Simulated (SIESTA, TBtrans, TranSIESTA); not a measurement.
# point contact of two Ag(111) tips, apexes (Ag and Ag) 3.28 Å apart as built, 3 x 3 cell (relaxed at zero bias, lead layers held): electron transport

The experiment to be met: in break junctions of the monovalent metals, Ag among them, the last plateau before tunnelling lies close to 1 G0 and is taken as a one-atom contact (Quantum properties of atomic-sized conductors (review, 2002), arXiv cond-mat/0208239). A study of how the conductance of point contact of two Ag(111) tips, apexes (Ag and Ag) 3.28 Å apart as built, 3 x 3 cell (relaxed at zero bias, lead layers held) changes with the level of theory. The current runs along the third cell vector; the first and last atoms are layers of the leads.

Calculated with SIESTA 5.4.2, TBtrans 5.4.2 and TranSIESTA 5.4.2; PBE, numerical atomic orbitals (SZP), PseudoDojo norm-conserving files converted to PSML; other levels are named step by step, in the first sound run; inputs show where later runs differ.

This is a report of a sequence of runs, with most program output left out.

## (1) The starting structure

The cell holds 71 atoms: 71 Ag. Cell: a = 8.803 Å, b = 8.803 Å, c = 27.000 Å, α = 90.0°, β = 90.0°, γ = 60.0°. Regions: left electrode layer, 27 atoms (27 Ag); scattering region, 17 atoms (17 Ag); right electrode layer, 27 atoms (27 Ag). The structure's axis is c.

## (2) Relaxing the channel

Contact distances set the coupling to the leads, so they are relaxed before any transport step; the lead layers are held so that they stay copies of the electrode cell.

Contents of RELAX.fdf:

```
SystemLabel RELAX
NumberOfAtoms 71
NumberOfSpecies 1
%block ChemicalSpeciesLabel
  1 47 Ag
%endblock ChemicalSpeciesLabel
LatticeConstant 1.0 Ang
%block LatticeVectors
  8.803479 0.000000 0.000000
  4.401740 7.624037 0.000000
  0.000000 0.000000 27.000436
%endblock LatticeVectors
AtomicCoordinatesFormat Ang
%block AtomicCoordinatesAndAtomicSpecies
  0.000000 0.000000 1.198002 1
  1.467247 2.541346 1.198002 1
  2.934493 5.082691 1.198002 1
  2.934493 0.000000 1.198002 1
  4.401740 2.541346 1.198002 1
  5.868986 5.082691 1.198002 1
  5.868986 0.000000 1.198002 1
  7.336233 2.541346 1.198002 1
  8.803479 5.082691 1.198002 1
  1.467247 0.847115 3.594005 1
  2.934493 3.388461 3.594005 1
  4.401740 5.929806 3.594005 1
  4.401740 0.847115 3.594005 1
  5.868986 3.388461 3.594005 1
  7.336233 5.929806 3.594005 1
  7.336233 0.847115 3.594005 1
  8.803479 3.388461 3.594005 1
  10.270726 5.929806 3.594005 1
  2.934493 1.694230 5.990009 1
  4.401740 4.235576 5.990009 1
  5.868986 6.776922 5.990009 1
  5.868986 1.694230 5.990009 1
  7.336233 4.235576 5.990009 1
  8.803479 6.776922 5.990009 1
  8.803479 1.694230 5.990009 1
  10.270726 4.235576 5.990009 1
  11.737973 6.776922 5.990009 1
  4.401740 2.541346 8.386013 1
  7.336233 2.541346 8.386013 1
  5.868986 5.082691 8.386013 1
  5.868986 3.388461 10.662216 1
  5.868986 3.388461 13.942216 1
  4.401740 2.541346 16.218420 1
  7.336233 2.541346 16.218420 1
  5.868986 5.082691 16.218420 1
  2.934493 1.694230 18.614423 1
  4.401740 4.235576 18.614423 1
  5.868986 6.776922 18.614423 1
  5.868986 1.694230 18.614423 1
  7.336233 4.235576 18.614423 1
  8.803479 6.776922 18.614423 1
  8.803479 1.694230 18.614423 1
  10.270726 4.235576 18.614423 1
  11.737973 6.776922 18.614423 1
  0.000000 0.000000 21.010427 1
  1.467247 2.541346 21.010427 1
  2.934493 5.082691 21.010427 1
  2.934493 0.000000 21.010427 1
  4.401740 2.541346 21.010427 1
  5.868986 5.082691 21.010427 1
  5.868986 0.000000 21.010427 1
  7.336233 2.541346 21.010427 1
  8.803479 5.082691 21.010427 1
  1.467247 0.847115 23.406430 1
  2.934493 3.388461 23.406430 1
  4.401740 5.929806 23.406430 1
  4.401740 0.847115 23.406430 1
  5.868986 3.388461 23.406430 1
  7.336233 5.929806 23.406430 1
  7.336233 0.847115 23.406430 1
  8.803479 3.388461 23.406430 1
  10.270726 5.929806 23.406430 1
  2.934493 1.694230 25.802434 1
  4.401740 4.235576 25.802434 1
  5.868986 6.776922 25.802434 1
  5.868986 1.694230 25.802434 1
  7.336233 4.235576 25.802434 1
  8.803479 6.776922 25.802434 1
  8.803479 1.694230 25.802434 1
  10.270726 4.235576 25.802434 1
  11.737973 6.776922 25.802434 1
%endblock AtomicCoordinatesAndAtomicSpecies
XC.Functional GGA
XC.Authors PBE
PAO.BasisSize SZP
PAO.EnergyShift 0.01 Ry
PAO.SplitNorm 0.15
Mesh.Cutoff 300 Ry
ElectronicTemperature 800 K
Spin non-polarized
MaxSCFIterations 100
SCF.MustConverge false
SCF.DM.Tolerance 0.0002
SCF.H.Tolerance 0.002 eV
SCF.Mixer.Method Pulay
SCF.Mixer.Weight 0.05
SCF.Mixer.History 10
WriteMullikenPop 1
%block kgrid.MonkhorstPack
  4 0 0 0.0
  0 4 0 0.0
  0 0 2 0.0
%endblock kgrid.MonkhorstPack
MD.TypeOfRun Broyden
MD.Steps 30
MD.MaxForceTol 0.05 eV/Ang
MD.MaxDispl 0.15 Ang
Geometry.Must.Converge false
WriteForces true
WriteMDXmol true
%block Geometry.Constraints
  atom [1 -- 27]
  atom [36 -- 71]
%endblock Geometry.Constraints
```

Run with:

```bash
OMP_NUM_THREADS=1 mpirun -n 8 siesta RELAX.fdf > relax.out
```

Wall time 2 h (8 MPI ranks of Arm Neoverse N1, shared host); peak memory 2 GiB.

Step by step:

```
step  energy less that of the first step (eV)
   1                                   0.0000
   3                                  -0.4015
   5                                   2.6785
   7                                   0.9200
   9                                   0.7340
  11                                  -0.1519
  13                                  -0.6849
  15                                  -0.6846
  17                                  -0.6942
  19                                  -0.7095
```

The atoms that moved most (Å):

```
atom      dx      dy      dz  length
Ag31   0.007   0.004  -0.287   0.288
Ag32   0.001   0.000   0.269   0.269
Ag28   0.061   0.035  -0.207   0.218
Ag30   0.005  -0.058  -0.208   0.216
Ag29  -0.048   0.034  -0.208   0.216
Ag33   0.061   0.035   0.202   0.214
Ag35  -0.002  -0.067   0.202   0.213
Ag34  -0.059   0.032   0.202   0.213
```

Numbers from this step:

```
free energy                            : -299383.3678 eV
Fermi energy                           : -2.547 eV
orbitals                               : 923
largest force component on a free atom : 0.03756 eV/Å
geometry steps                         : 20
```

The path lists 10 of the run's 20 geometries, picked evenly, with step numbers rebuilt afterwards that can be off by one. From the first geometry to the last the energy changes by -0.711 eV.

## (3) Bulk run of the lead

This step: PBE, numerical atomic orbitals (SZP), PseudoDojo norm-conserving files converted to PSML; periodic bulk run (SIESTA 5.4.2).

System of this step: principal layer of the lead. The cell holds 27 atoms: 27 Ag. Its edges and angles: a = 8.803 Å, b = 8.803 Å, c = 7.188 Å, α = 90.0°, β = 90.0°, γ = 60.0°. The structure's axis is c.

First the electrode alone: a periodic run of one principal layer, saved for the self-energies. Its Fermi level is the reference for all that follows.

Contents of ELEC.fdf:

```
SystemLabel ELEC
NumberOfAtoms 27
NumberOfSpecies 1
%block ChemicalSpeciesLabel
  1 47 Ag
%endblock ChemicalSpeciesLabel
LatticeConstant 1.0 Ang
%block LatticeVectors
  8.803479 0.000000 0.000000
  4.401740 7.624037 0.000000
  0.000000 0.000000 7.188011
%endblock LatticeVectors
AtomicCoordinatesFormat Ang
%block AtomicCoordinatesAndAtomicSpecies
  0.000000 0.000000 1.198002 1
  1.467247 2.541346 1.198002 1
  2.934493 5.082691 1.198002 1
  2.934493 0.000000 1.198002 1
  4.401740 2.541346 1.198002 1
  5.868986 5.082691 1.198002 1
  5.868986 0.000000 1.198002 1
  7.336233 2.541346 1.198002 1
  8.803479 5.082691 1.198002 1
  1.467247 0.847115 3.594005 1
  2.934493 3.388461 3.594005 1
  4.401740 5.929806 3.594005 1
  4.401740 0.847115 3.594005 1
  5.868986 3.388461 3.594005 1
  7.336233 5.929806 3.594005 1
  7.336233 0.847115 3.594005 1
  8.803479 3.388461 3.594005 1
  10.270726 5.929806 3.594005 1
  2.934493 1.694230 5.990009 1
  4.401740 4.235576 5.990009 1
  5.868986 6.776922 5.990009 1
  5.868986 1.694230 5.990009 1
  7.336233 4.235576 5.990009 1
  8.803479 6.776922 5.990009 1
  8.803479 1.694230 5.990009 1
  10.270726 4.235576 5.990009 1
  11.737973 6.776922 5.990009 1
%endblock AtomicCoordinatesAndAtomicSpecies
XC.Functional GGA
XC.Authors PBE
PAO.BasisSize SZP
PAO.EnergyShift 0.01 Ry
PAO.SplitNorm 0.15
Mesh.Cutoff 300 Ry
ElectronicTemperature 300 K
Spin non-polarized
MaxSCFIterations 200
SCF.MustConverge true
SCF.DM.Tolerance 0.0001
SCF.H.Tolerance 0.001 eV
SCF.Mixer.Method Pulay
SCF.Mixer.Weight 0.05
SCF.Mixer.History 10
WriteMullikenPop 1
%block kgrid.MonkhorstPack
  4 0 0 0.0
  0 4 0 0.0
  0 0 14 0.0
%endblock kgrid.MonkhorstPack
Diag.ParallelOverK true
TS.HS.Save true
TS.DE.Save true
```

Run with:

```bash
OMP_NUM_THREADS=1 mpirun -n 8 siesta ELEC.fdf > periodic.lead.out
```

The job ended after 94 s (8 MPI ranks; peak memory 1.6 GiB).

This step gave:

* free energy: -113855.8346 eV
* Fermi energy: -2.190 eV
* orbitals: 351
* largest coupling past the next principal layer: 0 eV

SIESTA lists orbital radii in bohr. The longest on the lead's atoms, 6.90 bohr, is 3.65 Å, so two such orbitals overlap up to 7.30 Å; the nearest atoms of layers two apart are 9.73 Å apart. The projectors of the pseudopotentials let the Hamiltonian reach a little farther than the overlap.

The open system couples each principal layer to its neighbours alone. The stored Hamiltonian has no element past the next layer.

## (4) Self-consistent junction, 0 V, case PBE, SZP, periodic

This step: PBE, numerical atomic orbitals (SZP), PseudoDojo norm-conserving files converted to PSML; periodic run of the junction (SIESTA 5.4.2).

System of this step: point contact of two Ag(111) tips, apexes (Ag and Ag) 3.28 Å apart as built, 3 x 3 cell as built, then relaxed. The cell holds 71 atoms: 71 Ag. Cell: a = 8.803 Å, b = 8.803 Å, c = 27.000 Å, α = 90.0°, β = 90.0°, γ = 60.0°. Regions: left electrode layer, 27 atoms (27 Ag); scattering region, 17 atoms (17 Ag); right electrode layer, 27 atoms (27 Ag). The structure's axis is c.

The junction runs as a periodic cell, and its Hamiltonian is saved for the transmission.

Contents of DEV.fdf:

```
SystemLabel DEV
NumberOfAtoms 71
NumberOfSpecies 1
%block ChemicalSpeciesLabel
  1 47 Ag
%endblock ChemicalSpeciesLabel
LatticeConstant 1.0 Ang
%block LatticeVectors
  8.803479 0.000000 0.000000
  4.401740 7.624037 0.000000
  0.000000 0.000000 27.000436
%endblock LatticeVectors
AtomicCoordinatesFormat Ang
%block AtomicCoordinatesAndAtomicSpecies
  0.000000 0.000000 1.198002 1
  1.467247 2.541346 1.198002 1
  2.934493 5.082691 1.198002 1
  2.934493 0.000000 1.198002 1
  4.401740 2.541346 1.198002 1
  5.868986 5.082691 1.198002 1
  5.868986 0.000000 1.198002 1
  7.336233 2.541346 1.198002 1
  8.803479 5.082691 1.198002 1
  1.467247 0.847115 3.594005 1
  2.934493 3.388461 3.594005 1
  4.401740 5.929806 3.594005 1
  4.401740 0.847115 3.594005 1
  5.868986 3.388461 3.594005 1
  7.336233 5.929806 3.594005 1
  7.336233 0.847115 3.594005 1
  8.803479 3.388461 3.594005 1
  10.270726 5.929806 3.594005 1
  2.934493 1.694230 5.990009 1
  4.401740 4.235576 5.990009 1
  5.868986 6.776922 5.990009 1
  5.868986 1.694230 5.990009 1
  7.336233 4.235576 5.990009 1
  8.803479 6.776922 5.990009 1
  8.803479 1.694230 5.990009 1
  10.270726 4.235576 5.990009 1
  11.737973 6.776922 5.990009 1
  4.462582 2.576470 8.179332 1
  7.288700 2.574923 8.178274 1
  5.874298 5.024735 8.178274 1
  5.876087 3.392560 10.374734 1
  5.869605 3.388819 14.211002 1
  4.462414 2.576376 16.420628 1
  7.277431 2.573133 16.420408 1
  5.867115 5.015874 16.420408 1
  2.934493 1.694230 18.614423 1
  4.401740 4.235576 18.614423 1
  5.868986 6.776922 18.614423 1
  5.868986 1.694230 18.614423 1
  7.336233 4.235576 18.614423 1
  8.803479 6.776922 18.614423 1
  8.803479 1.694230 18.614423 1
  10.270726 4.235576 18.614423 1
  11.737973 6.776922 18.614423 1
  0.000000 0.000000 21.010427 1
  1.467247 2.541346 21.010427 1
  2.934493 5.082691 21.010427 1
  2.934493 0.000000 21.010427 1
  4.401740 2.541346 21.010427 1
  5.868986 5.082691 21.010427 1
  5.868986 0.000000 21.010427 1
  7.336233 2.541346 21.010427 1
  8.803479 5.082691 21.010427 1
  1.467247 0.847115 23.406430 1
  2.934493 3.388461 23.406430 1
  4.401740 5.929806 23.406430 1
  4.401740 0.847115 23.406430 1
  5.868986 3.388461 23.406430 1
  7.336233 5.929806 23.406430 1
  7.336233 0.847115 23.406430 1
  8.803479 3.388461 23.406430 1
  10.270726 5.929806 23.406430 1
  2.934493 1.694230 25.802434 1
  4.401740 4.235576 25.802434 1
  5.868986 6.776922 25.802434 1
  5.868986 1.694230 25.802434 1
  7.336233 4.235576 25.802434 1
  8.803479 6.776922 25.802434 1
  8.803479 1.694230 25.802434 1
  10.270726 4.235576 25.802434 1
  11.737973 6.776922 25.802434 1
%endblock AtomicCoordinatesAndAtomicSpecies
XC.Functional GGA
XC.Authors PBE
PAO.BasisSize SZP
PAO.EnergyShift 0.01 Ry
PAO.SplitNorm 0.15
Mesh.Cutoff 300 Ry
ElectronicTemperature 300 K
Spin non-polarized
MaxSCFIterations 200
SCF.MustConverge true
SCF.DM.Tolerance 0.0001
SCF.H.Tolerance 0.001 eV
SCF.Mixer.Method Pulay
SCF.Mixer.Weight 0.05
SCF.Mixer.History 10
WriteMullikenPop 1
%block kgrid.MonkhorstPack
  4 0 0 0.0
  0 4 0 0.0
  0 0 2 0.0
%endblock kgrid.MonkhorstPack
%block TS.Elecs
  Left
  Right
%endblock TS.Elecs
%block TS.Elec.Left
  HS ELEC.TSHS
  chemical-potential Left
  semi-inf-direction -A3
  electrode-position 1
  bulk false
  Eta 0.0001 eV
  Out-of-core true
  tbt.Out-of-core false
%endblock TS.Elec.Left
%block TS.Elec.Right
  HS ELEC.TSHS
  chemical-potential Right
  semi-inf-direction +A3
  electrode-position end -1
  bulk false
  Eta 0.0001 eV
  Out-of-core true
  tbt.Out-of-core false
%endblock TS.Elec.Right
%block TS.ChemPots
  Left
  Right
%endblock TS.ChemPots
%block TS.ChemPot.Left
  mu V/2
  contour.eq
    begin
      C-Left
      T-Left
    end
%endblock TS.ChemPot.Left
%block TS.Contour.C-Left
  part circle
  from -110.0 eV + V/2 to -10 kT + V/2
  points 40
  method g-legendre
%endblock TS.Contour.C-Left
%block TS.Contour.T-Left
  part tail
  from prev to inf
  points 10
  method g-fermi
%endblock TS.Contour.T-Left
%block TS.ChemPot.Right
  mu -V/2
  contour.eq
    begin
      C-Right
      T-Right
    end
%endblock TS.ChemPot.Right
%block TS.Contour.C-Right
  part circle
  from -110.0 eV - V/2 to -10 kT - V/2
  points 40
  method g-legendre
%endblock TS.Contour.C-Right
%block TS.Contour.T-Right
  part tail
  from prev to inf
  points 10
  method g-fermi
%endblock TS.Contour.T-Right
TS.Elecs.Neglect.Principal true
TS.Contours.Eq.Pole 2.5 eV
%block TS.Contours.nEq
  neq
%endblock TS.Contours.nEq
%block TS.Contour.nEq.neq
  part line
  from -|V|/2 - 5 kT to |V|/2 + 5 kT
  delta 0.02 eV
  method mid-rule
%endblock TS.Contour.nEq.neq
SaveElectrostaticPotential true
DM.UseSaveDM true
SolutionMethod diagon
TS.HS.Save true
```

Run with:

```bash
OMP_NUM_THREADS=1 mpirun -n 8 siesta DEV.fdf > periodic.scf0.out
```

The job ended after 12 min (8 MPI ranks; peak memory 2 GiB).

Numbers from this step:

- free energy: -299383.2334 eV
- Fermi energy: -2.538 eV
- orbitals: 923

This run is periodic; the leads' self-energies come in only at the next step. The largest force on an atom between the electrode layers is 0.58 eV/Å; atoms there that the relaxation held count too.

## (5) Transmission at zero bias, case PBE, SZP, periodic

This step: PBE, numerical atomic orbitals (SZP), PseudoDojo norm-conserving files converted to PSML; Hamiltonian of the periodic cell between leads' self-energies (TBtrans 5.4.2).

T(E) comes from the Green function of the saved Hamiltonian with both leads attached, energy by energy.

Contents of TBT.fdf:

```
TS.Voltage 0 eV
TBT.HS DEV.TSHS
%block TBT.k
  4 0 0 0.0
  0 4 0 0.0
  0 0 1 0.0
%endblock TBT.k
%block TBT.Contour.line
  from -1.02 eV to 1.02 eV
  delta 0.04 eV
  method mid-rule
%endblock TBT.Contour.line
TBT.T.Bulk true
TBT.DOS.Gf true
TBT.T.Eig 5
TBT.Elecs.Eta 0.0001 eV
%include DEV.fdf
```

Run with:

```bash
OMP_NUM_THREADS=1 mpirun -n 8 tbtrans TBT.fdf > periodic.tbt0.out
```

The job ended after 8.3 min (8 MPI ranks; peak memory 0.81 GiB).

Numbers from this step:

```
transmission at the Fermi level : 0.5538
open channels of the lead       : 7.685
conductance                     : 0.5551 G₀
```

One spin. The transmission by energy, zero at the Fermi level:

```
energy (eV)  transmission
     -1.000         0.165
     -0.960         0.176
     -0.880         0.198
     -0.840         0.209
     -0.800         0.222
     -0.720         0.248
     -0.680         0.262
     -0.640         0.277
     -0.560         0.312
     -0.520         0.331
     -0.440         0.377
     -0.400         0.399
     -0.360         0.424
     -0.280         0.476
     -0.240         0.500
     -0.200         0.512
     -0.120         0.554
     -0.080         0.523
     -0.040         0.537
      0.000         0.554
      0.040         0.571
      0.080         0.589
      0.120         0.606
      0.200         0.639
      0.240         0.655
      0.280         0.672
      0.360         0.456
      0.400         0.450
      0.440         0.453
      0.520         0.468
      0.560         0.477
      0.640         0.497
      0.680         0.507
      0.720         0.517
      0.800         0.537
      0.840         0.548
      0.880         0.558
      0.960         0.577
      1.000         0.585
```

At the mean Fermi level; k in fractions of b1, b2. Transmission by k:

```
   k1         k2  weight       t
-0.25  -5.91e-18   0.125  0.6769
    0          0  0.0625  0.0348
  0.5   1.18e-17  0.0625  0.5379
-0.25       0.25   0.125   0.525
    0       0.25   0.125  0.6769
 0.25       0.25   0.125   0.677
  0.5       0.25   0.125  0.5253
-0.25        0.5   0.125  0.5253
    0        0.5  0.0625  0.5379
  0.5        0.5  0.0625   0.538
```

One spin. The open channels of the lead by energy, zero at the Fermi level:

```
energy (eV)  open channels of the lead
     -1.000                       5.69
     -0.920                       5.69
     -0.880                       5.69
     -0.800                       5.69
     -0.720                       5.69
     -0.640                       5.69
     -0.600                       5.69
     -0.520                       6.06
     -0.440                       6.81
     -0.360                       6.81
     -0.320                       7.56
     -0.240                       7.56
     -0.160                       7.68
     -0.120                       7.69
     -0.040                       7.69
      0.000                       7.69
      0.040                       7.69
      0.120                       7.69
      0.160                       7.69
      0.240                       7.69
      0.320                       7.31
      0.360                       7.31
      0.440                       7.31
      0.520                       7.31
      0.600                       7.31
      0.640                       7.31
      0.720                       7.31
      0.800                       7.31
      0.880                       7.31
      0.920                       7.31
      1.000                       7.31
```

Table of eigenchannel transmission by energy, zero at the Fermi level:

```
energy (eV)  channel 1  channel 2  channel 3
     -1.000      0.165     4.2e-5     3.3e-5
     -0.920      0.186     5.2e-5     4.1e-5
     -0.880      0.198     5.9e-5     4.6e-5
     -0.800      0.222     7.4e-5     5.6e-5
     -0.720      0.248     9.4e-5     7.0e-5
     -0.640      0.277     1.2e-4     8.6e-5
     -0.600      0.293     1.4e-4     9.5e-5
     -0.520      0.331     1.7e-4     1.1e-4
     -0.440      0.377     2.0e-4     1.4e-4
     -0.360      0.423     2.3e-4     1.7e-4
     -0.320      0.451     2.5e-4     1.9e-4
     -0.240      0.499     3.1e-4     2.4e-4
     -0.160      0.490     3.7e-4     3.0e-4
     -0.120      0.553     4.1e-4     3.4e-4
     -0.040      0.536     5.1e-4     4.2e-4
      0.000      0.553     5.6e-4     4.7e-4
      0.040      0.570     6.1e-4     5.2e-4
      0.120      0.604     7.4e-4     6.4e-4
      0.160      0.621     8.0e-4     7.2e-4
      0.240      0.654     9.3e-4     8.9e-4
      0.320      0.515    0.00114     7.1e-4
      0.360      0.454    0.00126     7.6e-4
      0.440      0.451    0.00153     9.2e-4
      0.520      0.465    0.00188    0.00111
      0.600      0.483    0.00231    0.00131
      0.640      0.493    0.00256    0.00143
      0.720      0.512    0.00314    0.00168
      0.800      0.532    0.00382    0.00195
      0.880      0.551    0.00463    0.00225
      0.920      0.560    0.00509    0.00240
      1.000      0.576    0.00609    0.00268
```

The conductance is 0.555 G0. At the Fermi level one eigenchannel carries it, with T = 0.55 (means over the transverse mesh). By hand: With G0 = 2e²/h = 77.48 µS, G = 0.555 × 77.48 µS = 43.0 µS, a resistance of 23.2 kΩ a cell.

## (6) The junction at zero bias, case basis SZ

This step: PBE, numerical atomic orbitals (SZ), PseudoDojo norm-conserving files converted to PSML; periodic run of the junction (SIESTA 5.4.2).

Changed here: basis SZ. A smaller basis is cheaper as a rule and a larger one more complete; the conductance shows what that is worth. The electrode was run again at this level first.

DEV.fdf: that of step 4 with these lines changed.

```diff
@@ -88,3 +88,3 @@
 XC.Authors PBE
-PAO.BasisSize SZP
+PAO.BasisSize SZ
 PAO.EnergyShift 0.01 Ry
```

Run with:

```bash
OMP_NUM_THREADS=1 mpirun -n 8 siesta DEV.fdf > sz.scf0.out
```

Elapsed: 4.8 min, on 8 MPI ranks; peak memory 1.6 GiB.

[end of part 1 of 2]

[Logs are printed without paths, hosts, clocks, repeated set-up lines and the standing remarks that a program may print on its own settings, such as how far it seeks lower states.]

[Hosts, paths, dates, database ids (printed as entryN), source tags and the programs' standing remarks are cut or masked in the printed files.]
